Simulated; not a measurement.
**Vibrations at H_i in Na2WO4 (Fd-3m)**

Which modes are local to H_i in Na2WO4 (Fd-3m), and how do they shift with mass?

Method: plane-wave PAW DFT, PBEsol; finite-displacement force constants among the atoms nearest to a defect, the others at rest; PAW set soft_1.

### 1. The structure

The cell holds 57 atoms: 16 Na, 8 W, 32 O and 1 H. Cell: a = 9.109 Å, b = 9.109 Å, c = 9.109 Å, α = 90.0°, β = 90.0°, γ = 90.0°. It derives from Na2WO4 (space group Fd-3m). Nearest the centre at fractional (0.322, 0.322, 0.322): O53 at 1.07 Å, H57 at 1.67 Å, Na5 at 1.97 Å, Na1 at 2.02 Å, Na9 at 2.14 Å, O45 at 2.72 Å, O49 at 2.77 Å, O41 at 2.82 Å. The cell carries charge +1.

The cell's shortest repeat is 9.1 Å.

### 2. Vibrational modes, charge +1

Forces under small displacements give the force constants. A mode that lives on the defect needs only the atoms around it, at up to six displacements each.

The 5 atoms nearest to the defect's light atom are displaced in turn, the others stay at rest.

Contents of phon.qp1/input.yaml:

```yaml
crystal:
  lattice:
    - [9.10882359, 0.0, 0.0]
    - [0.0, 9.10882359, 0.0]
    - [0.0, 0.0, 9.10882359]
  atoms:
    - { symbol: Na, position: [0.11174370583, 0.36875157592, 0.37197493204] }
    - { symbol: Na, position: [0.12431577227, 0.8719285725, 0.87421829067] }
    - { symbol: Na, position: [0.63028629606, 0.37147293235, 0.87567868512] }
    - { symbol: Na, position: [0.62736992035, 0.8801830921, 0.37708759623] }
    - { symbol: Na, position: [0.37064984241, 0.11719134588, 0.37101092666] }
    - { symbol: Na, position: [0.37627448432, 0.62100750643, 0.88196257935] }
    - { symbol: Na, position: [0.87485318374, 0.12079031898, 0.87518728664] }
    - { symbol: Na, position: [0.87721071561, 0.62620259319, 0.3793201282] }
    - { symbol: Na, position: [0.37289197147, 0.34602355505, 0.09461008411] }
    - { symbol: Na, position: [0.37469341117, 0.87716109973, 0.62946710606] }
    - { symbol: Na, position: [0.87815635544, 0.37187611334, 0.62618668598] }
    - { symbol: Na, position: [0.87373487889, 0.87035510422, 0.12589707846] }
    - { symbol: Na, position: [0.11963825503, 0.11792438458, 0.12460806805] }
    - { symbol: Na, position: [0.12183935572, 0.62406360568, 0.63256366036] }
    - { symbol: Na, position: [0.6259674709, 0.11876001597, 0.62686298427] }
    - { symbol: Na, position: [0.6311646104, 0.61974896591, 0.12417542189] }
    - { symbol: W, position: [0.25141150203, 0.2483255775, 0.74217709876] }
    - { symbol: W, position: [0.24750650532, 0.74423581407, 0.25786634215] }
    - { symbol: W, position: [0.7446071426, 0.24845394838, 0.24980524882] }
    - { symbol: W, position: [0.75050327199, 0.7471448134, 0.7533887999] }
    - { symbol: W, position: [-0.00079275695, -0.00153240294, 0.50051526804] }
    - { symbol: W, position: [0.00252621269, 0.49443400289, 0.00213500323] }
    - { symbol: W, position: [0.498511295, -0.00914259001, 0.00133254566] }
    - { symbol: W, position: [0.50485329413, 0.50607972528, 0.5044332119] }
    - { symbol: O, position: [0.36480978863, 0.1369793894, 0.62710513028] }
    - { symbol: O, position: [0.36323517967, 0.61007811943, 0.16396187611] }
    - { symbol: O, position: [0.85855176433, 0.1341409136, 0.13845021282] }
    - { symbol: O, position: [0.86248838413, 0.63275320275, 0.64005150026] }
    - { symbol: O, position: [0.13949894528, 0.36306029921, 0.62896274852] }
    - { symbol: O, position: [0.14071042745, 0.85312666976, 0.13623110036] }
    - { symbol: O, position: [0.63040511089, 0.36143237383, 0.13649520306] }
    - { symbol: O, position: [0.63743048979, 0.86023122643, 0.63989081738] }
    - { symbol: O, position: [0.14089421144, 0.13632821991, 0.85910734986] }
    - { symbol: O, position: [0.13257960097, 0.63842592288, 0.37411882478] }
    - { symbol: O, position: [0.62932963501, 0.13822335067, 0.3641128122] }
    - { symbol: O, position: [0.63656913469, 0.63280519692, 0.86533324996] }
    - { symbol: O, position: [0.36785277378, 0.36277505767, 0.85076893461] }
    - { symbol: O, position: [0.36154430684, 0.85782927762, 0.36798157667] }
    - { symbol: O, position: [0.85560873215, 0.36337359579, 0.36346368534] }
    - { symbol: O, position: [0.86421876316, 0.85994682854, 0.86672537329] }
    - { symbol: O, position: [0.38225781343, 0.10084689515, 0.11481299962] }
    - { symbol: O, position: [0.39346484585, 0.61518944557, 0.6187556195] }
    - { symbol: O, position: [0.88594423649, 0.1124096102, 0.61318650738] }
    - { symbol: O, position: [0.89015029415, 0.60715882328, 0.11668585809] }
    - { symbol: O, position: [0.11633294825, 0.38008374648, 0.11453359343] }
    - { symbol: O, position: [0.1125546476, 0.88550315918, 0.61386583628] }
    - { symbol: O, position: [0.61008811526, 0.38334321812, 0.61063037657] }
    - { symbol: O, position: [0.61075276846, 0.87767054521, 0.11576467551] }
    - { symbol: O, position: [0.11259829176, 0.11073594932, 0.3859333873] }
    - { symbol: O, position: [0.11717067944, 0.60812667084, 0.89077164554] }
    - { symbol: O, position: [0.6095239596, 0.10752990236, 0.88942000727] }
    - { symbol: O, position: [0.61971459104, 0.62068393708, 0.4002698323] }
    - { symbol: O, position: [0.38380204958, 0.41260725915, 0.36406746757] }
    - { symbol: O, position: [0.38567443622, 0.87704876403, 0.88839304871] }
    - { symbol: O, position: [0.88911650517, 0.38267375351, 0.88758998703] }
    - { symbol: O, position: [0.88628878386, 0.88541204055, 0.38684012245] }
    - { symbol: H, position: [0.37195411352, 0.49351149453, 0.28153265119] }
  host:
    repeats: [1, 1, 1]
    atoms:
      - { symbol: Na, position: [0.125, 0.375, 0.375] }
      - { symbol: Na, position: [0.125, 0.875, 0.875] }
      # ... 54 more atoms of the perfect host
total_charge: 1
basis:
  ecutwfc: 420
  xc_grid: 2
hamiltonian:
  xc: pbesol
  pseudopotentials: { kind: paw, paw: { folder: soft_1 }, xc_functional: pbe }
kpoints:
  mp_grid: { grid: [1, 1, 1] }
scf:
  occupations: { method: fermi_dirac, width: 0.01 }
  max_iter: 60
output: {}
checkpoint:
  read: "../qp1.relax_smeared.run"
  write: "../phon.qp1.run"
  compress: false
  write_wavefunctions: false
  write_every: 100000
phonons:
  supercell: [1, 1, 1]
  displaced_sites: [8, 23, 25, 52, 56]
```

Launch:

```console
$ dft run input.yaml --threads 4 --pin off --max-ram 7536MiB --backend cpu --events-out ev --progress --plain --runs-dir out
```

Numbers of over 12 decimals in the logs are rounded to 6 here.

Log:

```text
[... repeated set-up lines and file paths are left out, and long positions are rounded to six places ...]
Engine: dft, aarch64-unknown-linux-gnu
Pseudopotentials: kind: paw
Pseudopotential: Na, paw, valence charge 9, recommended cutoff 420 eV (normal), soft_1/Na.paw
Pseudopotential: W, paw, valence charge 14, recommended cutoff 420 eV (normal), soft_1/W.paw
Pseudopotential: O, paw, valence charge 6, recommended cutoff 420 eV (normal), soft_1/O.paw
Pseudopotential: H, paw, valence charge 1, recommended cutoff 420 eV (normal), soft_1/H.paw
Functional definition: PBEsol
  exchange = pbesol_x
  correlation = pbesol_c
Crystal: 57 atoms, lattice volume = 755.765 Å³
Basis set: ecut = 420 eV, 14771 PW (Γ), exchange–correlation on 128×128×128 points (8 copies of the dense FFT grid, shifted against one another)
Bands: 281, of which v1, the nominal top of the filled ones, is band 224 counted from 1 (223 counted from 0)
Symmetry: 1 space group operations
k-points: 1
Non-local potential: Na, projectors of the file, l = 0: 3, l = 1: 2, l = 2: 1
Non-local potential: W, projectors of the file, l = 0: 3, l = 1: 2, l = 2: 2, l = 3: 1
Non-local potential: O, projectors of the file, l = 0: 2, l = 1: 2, l = 2: 1
Non-local potential: H, projectors of the file, l = 0: 2, l = 1: 1
PAW form: soft (Blöchl's): semilocal exchange-correlation on the pseudo side does not see the compensation charge
PAW frozen core: Na, regenerated for the run's functional, and the local potential with it (the file was generated under x = pbe(κ = 0.804, μ = 0.219515), c = pbe(β = 0.066725))
PAW frozen core: W, regenerated for the run's functional, and the local potential with it (the file was generated under x = pbe(κ = 0.804, μ = 0.219515), c = pbe(β = 0.066725))
PAW frozen core: O, regenerated for the run's functional, and the local potential with it (the file was generated under x = pbe(κ = 0.804, μ = 0.219515), c = pbe(β = 0.066725))
PAW one-centre angular grid: Na, 110 points (default); XC on 64 Gauss nodes
PAW one-centre angular grid: W, 590 points (default); XC on 64 Gauss nodes
PAW one-centre angular grid: O, 110 points (default); XC on 64 Gauss nodes
PAW one-centre angular grid: H, 110 points (default); XC on 64 Gauss nodes
Initial density: read from a saved state, or passed on in memory by an earlier SCF of this step, an earlier step, the calling program or the single point that the run made first
Initial wavefunctions: those read from a saved state, or passed on in memory by an earlier step or the calling program
Functional: x = pbesol(κ = 0.804, μ = 0.123457), c = pbesol(β = 0.046)
iter 1 solved again at ethr=1.34e-11 eV; its pass at ethr=3.10e-3 eV (dr2=6.00e-8 eV) is discarded
SCF iter   1: F=—  HF=-123683.568971 eV  |F-HF|=—  |Δ(HF+E_count)|=         —  Δρ=3.85e-6  dr2=6.11e-8  ethr=1.34e-11  ⟨swp⟩=1.0  Hψ=766  notcnv=0
preconditioner: auto → Resta (q_TF=auto, 2.501 Å⁻¹)  ε∞=3.4  [insulator: Δε(μ)=4.249 eV  Ē_g=16.365 eV  σ=0.010 eV  W_gap=1.00  n_scr=202 (ndim 8)  ℏωp=25.3 eV  f_vac=0.051  D(μ)=0.00/eV (n_scr^D=0)  ε∞_Penn≈3.4]
SCF iter   2: F=—  HF=-123683.568971 eV  |F-HF|=—  |Δ(HF+E_count)|=   5.20e-8  Δρ=2.02e-6  dr2=1.97e-8  ethr=1.34e-11  ⟨swp⟩=3.0  Hψ=414  notcnv=0
SCF iter   3: F=—  HF=-123683.568971 eV  |F-HF|=—  |Δ(HF+E_count)|=   2.66e-8  Δρ=1.28e-6  dr2=1.13e-8  ethr=4.39e-12  ⟨swp⟩=2.0  Hψ=388  notcnv=0
SCF iter   4: F=—  HF=-123683.568971 eV  |F-HF|=—  |Δ(HF+E_count)|=  1.46e-10  Δρ=2.74e-7  dr2=7.41e-10  ethr=2.53e-12  ⟨swp⟩=2.0  Hψ=384  notcnv=0
SCF iter   5: F=—  HF=-123683.568971 eV  |F-HF|=—  |Δ(HF+E_count)|=  5.82e-11  Δρ=1.20e-7  dr2=9.58e-11  ethr=1.00e-12  ⟨swp⟩=1.0  Hψ=281  notcnv=0
SCF iter   6: F=—  HF=-123683.568971 eV  |F-HF|=—  |Δ(HF+E_count)|=  2.91e-11  Δρ=9.53e-8  dr2=6.36e-11  ethr=1.00e-12  ⟨swp⟩=4.0  Hψ=821  notcnv=0
[...]
SCF 7 converged in 13 iterations: F = -123683.568920 eV  dr2 = 1.62e-12
[...]
SCF 8 converged in 10 iterations: F = -123683.568966 eV  dr2 = 1.94e-12
[...]
SCF 9 converged in 13 iterations: F = -123683.568952 eV  dr2 = 1.65e-12
[...]
SCF 10 converged in 11 iterations: F = -123683.568941 eV  dr2 = 1.41e-12
[...]
SCF 11 converged in 13 iterations: F = -123683.568937 eV  dr2 = 1.40e-12
[...]
SCF 12 converged in 10 iterations: F = -123683.568935 eV  dr2 = 5.46e-12
[...]
SCF 13 converged in 13 iterations: F = -123683.568932 eV  dr2 = 1.73e-12
[...]
SCF 14 converged in 11 iterations: F = -123683.568961 eV  dr2 = 2.33e-12
[...]
SCF 27 converged in 13 iterations: F = -123683.568766 eV  dr2 = 1.67e-12
[...]
SCF 28 converged in 11 iterations: F = -123683.568779 eV  dr2 = 3.38e-12
[...]
SCF 29 converged in 13 iterations: F = -123683.568771 eV  dr2 = 1.51e-12
[...]
SCF 30 converged in 11 iterations: F = -123683.568771 eV  dr2 = 5.27e-12
[...]
SCF 31 converged in 13 iterations: F = -123683.568771 eV  dr2 = 1.73e-12
SCF converged after 7 iterations
Free energy (F): -123683.568971 eV
Harris-Foulkes:  -123683.568971 eV  (|F-HF|=8.73e-11)
Internal energy: -123683.568971 eV  (E = F + TS)
E sigma→0 (E₀):  -123683.568971 eV
Fermi energy:    6.487127 eV
--- Per-component energies (eV) ---
  E_band       = -5850.651848
  E_kinetic    = 10528.478419
  E_local      = -42128.854999  (includes V_loc(G=0)·N_el)
  E_nonlocal   = 5972.108946
  E_hartree    = 14755.517841
  E_xc         = -4955.484764
  E_vxc        = -5480.205969  (∫ρ·V_xc dr)
  E_paw        = -77161.516850  (= ΣΔE_a)
  E_vpaw       = -4253.240151  (= ΣTr[D̂ρ^β])
  E_aug_tail   = 0.026197  (compensation charges beyond the density's cutoff)
  E_ewald      = -30697.622936
  E_core_change = 3.779176  (= ΣΔE_core)
  E_smearing   = -0.000000  (= −TS)
  E_closure    = 0.000000  (closes the sum)
  E_deformation_potential = 14.175261  (in the stress; not in F)
  Σ components = -123683.568971   (vs F -123683.568971, Δ=0.00e0)
--- Forces (eV/Å), atoms counted from 1 ---
  atom   1  Na     0.00013612     0.00077491    -0.00028987
  atom   2  Na     0.00048729     0.00001649     0.00030966
  [... 2 atoms left out ...]
  atom   5  Na    -0.00000433     0.00139146     0.00051059
  [... 3 atoms left out ...]
  atom   9  Na    -0.00040382     0.00049549    -0.00010474
  [... 14 atoms left out ...]
  atom  24  W      0.00387565     0.00161028     0.00003178
  [... 1 atom left out ...]
  atom  26  O     -0.00434696     0.00257163     0.00478214
  [... 14 atoms left out ...]
  atom  41  O     -0.00159470     0.00147149     0.00052505
  [... 3 atoms left out ...]
  atom  45  O      0.00099149    -0.00087525     0.00093112
  [... 3 atoms left out ...]
  atom  49  O      0.00007518    -0.00066515     0.00057191
  [... 3 atoms left out ...]
  atom  53  O     -0.00433332    -0.00343959    -0.00671233
  [... 3 atoms left out ...]
  atom  57  H      0.00296660     0.00078604     0.00071773
  max |Σ_I F_I| component: 1.33e-4 eV/Å
--- Band table (eV) ---
  k-point 0: bands = ["-69.2564", "-68.7708", "-68.4970", "-68.4730", [... 273 left out ...] "14.3351", "14.4002", "14.4158", "14.4361"]
--- Phonons: 30 displaced members + reference (amplitude 0.0025 Å, Σ member SCF iterations 355) ---
  symmetry images taken by strict's conditions (phonons.symmetry_images: auto; settled by no image being taken that strict refuses)
  force constants formed among 5 of 57 sites (Na 8, W 23, O 25, O 52, H 56); the other 52 at rest. The modes move the named sites alone.
  the frequencies, the zero-point energy and the sums are of the block with the acoustic sum rule laid on its rows. Row sums over every site: 8.7e-4 eV/Å² at the most
  transpose residual: 1.5e-4 eV/Å²
  largest component of a force at the reference: 6.7e-3 eV/Å on a named site, 7.5e-3 eV/Å on a site at rest
  frequencies among the named sites at Γ of the cell (cm⁻¹): 183.56 191.60 220.46 230.90 231.82 245.82 278.97 314.37 323.74 343.19 690.60 732.32 971.90 1314.52 2221.30
  unstable modes among the named sites: 0
  frequencies as built, with no sum rule (cm⁻¹): 183.57 191.60 220.46 230.89 231.83 245.82 278.96 314.36 323.74 343.18 690.60 732.31 971.90 1314.51 2221.30
  zero-point energy: 0.526627 eV/cell   skipped modes (ω ≤ 0): 0
  not written: the harmonic force-constant file, the file of eigenvectors (these modes' are written with the force constants), the density of states and the dispersion, which are of every site
```

The job ended after 2.6 min (4 threads of Arm Neoverse V2, shared host; peak memory 0.98 GiB; 9.8 min of CPU time).

Reading the cycles: dr2 is the Hartree energy of the density residual (eV), the measure of convergence; HF is the Harris–Foulkes estimate of the energy, which meets the free energy F at convergence.

Frequencies (cm⁻¹): 184, 192, 220, 231, 232, 246, 279, 314, 324, 343, 691, 732, 972, 1315, 2221.

The highest modes, neighbours within 0.3 cm⁻¹ together, with the atoms that hold the largest share of the mass-weighted motion:

```
mode (cm⁻¹)  modes  mostly on  share
       2221      1        H57   0.92
       1315      1        H57   0.97
        972      1        H57   0.91
        732      1        O26   0.79
        691      1        O53   0.74
        343      1  2 O atoms   0.61
        324      1        W24   0.82
        314      1        W24   0.66
        279      1        O26   0.91
        246      1        O53   0.55
        232      1        Na9   0.78
        231      1  2 O atoms   0.65
```

Displacements in the mode at 2221 cm⁻¹, the longest set to 1:

```
atom      x      y      z
 H57  -0.18   0.64  -0.75
 O53   0.00  -0.05   0.05
```

The same force constants with one atom's mass changed (harmonic; one of equivalent atoms and modes; a selection: the three modes with most weight on each atom were tried, and rows pass where the shift fits the atom's share). 0.113 u is the muon, whose zero-point motion makes the harmonic value poor.

```
atom  mass (u)  new mass (u)  mode (cm⁻¹)  with the new mass (cm⁻¹)  old over new
 H57     1.008         0.113         2221                      6391         0.348
 H57     1.008         0.113         1314                      3871         0.340
 H57     1.008         2.014         2221                      1634         1.359
 H57     1.008         2.014         1314                       948         1.386
 H57     1.008         2.014          972                       764         1.272
 H57     1.008         3.016         2221                      1387         1.601
 H57     1.008         3.016         1314                       807         1.629
 O26    15.999        17.999          732                       707         1.035
 O53    15.999        17.999          691                       659         1.048
 O26    15.999        17.999          314                       308         1.020
 O26    15.999        17.999          279                       265         1.052
 O53    15.999        17.999          246                       239         1.028
 O53    15.999        17.999          231                       225         1.028
```

### 3. What came out

```
atoms displaced      : 5
highest modes        : 2221, 1315, 972, 732 cm⁻¹
highest mode lies on : H57, share 0.92
```

What this shows: The highest mode among the displaced atoms lies at 2221 cm⁻¹, with a share of 0.92 on H57. More than 3 % above the host's highest zone-centre mode (925 cm⁻¹, from a linear-response run of the host's unit cell, which may be at another functional or a lower cutoff, so it is good to some per cent) lie 2221 cm⁻¹ (H57), 1315 cm⁻¹ (H57), 972 cm⁻¹ (H57). A mode above the host's spectrum can't spread into the crystal, and holding atoms can only lower the highest mode, so that one is local unless the host has higher modes off the zone centre. In the relaxed cell the nearest neighbours of H57 are O53 at 1.06 Å, O26 at 1.51 Å and Na9 at 2.17 Å. Deuterium moves the 2221 cm⁻¹ mode to 1634 cm⁻¹, a ratio of 1.359 against √2 = 1.414 for a hydrogen on a fixed wall. These values are harmonic: anharmonicity lowers a free stretch of hydrogen by some per cent, and for hydrogen in a short hydrogen bond or a bridge it is much larger. Limits: harmonic modes at zero temperature, the far atoms held, one cell of 57 atoms sampled at the zone centre, and PBEsol's own bond lengths, which move frequencies by a few per cent.

[Logs are printed without paths, hosts, clocks, repeated set-up lines and the standing remarks that a program may print on its own settings, such as how far it seeks lower states.]

[Hosts, paths, dates, database ids (printed as entryN), source tags and the programs' standing remarks are cut or masked in the printed files.]

[For some hosts the program warned that the k-mesh of the response run may be too coarse for force constants and the static dielectric constant; such warnings are not shown here.]
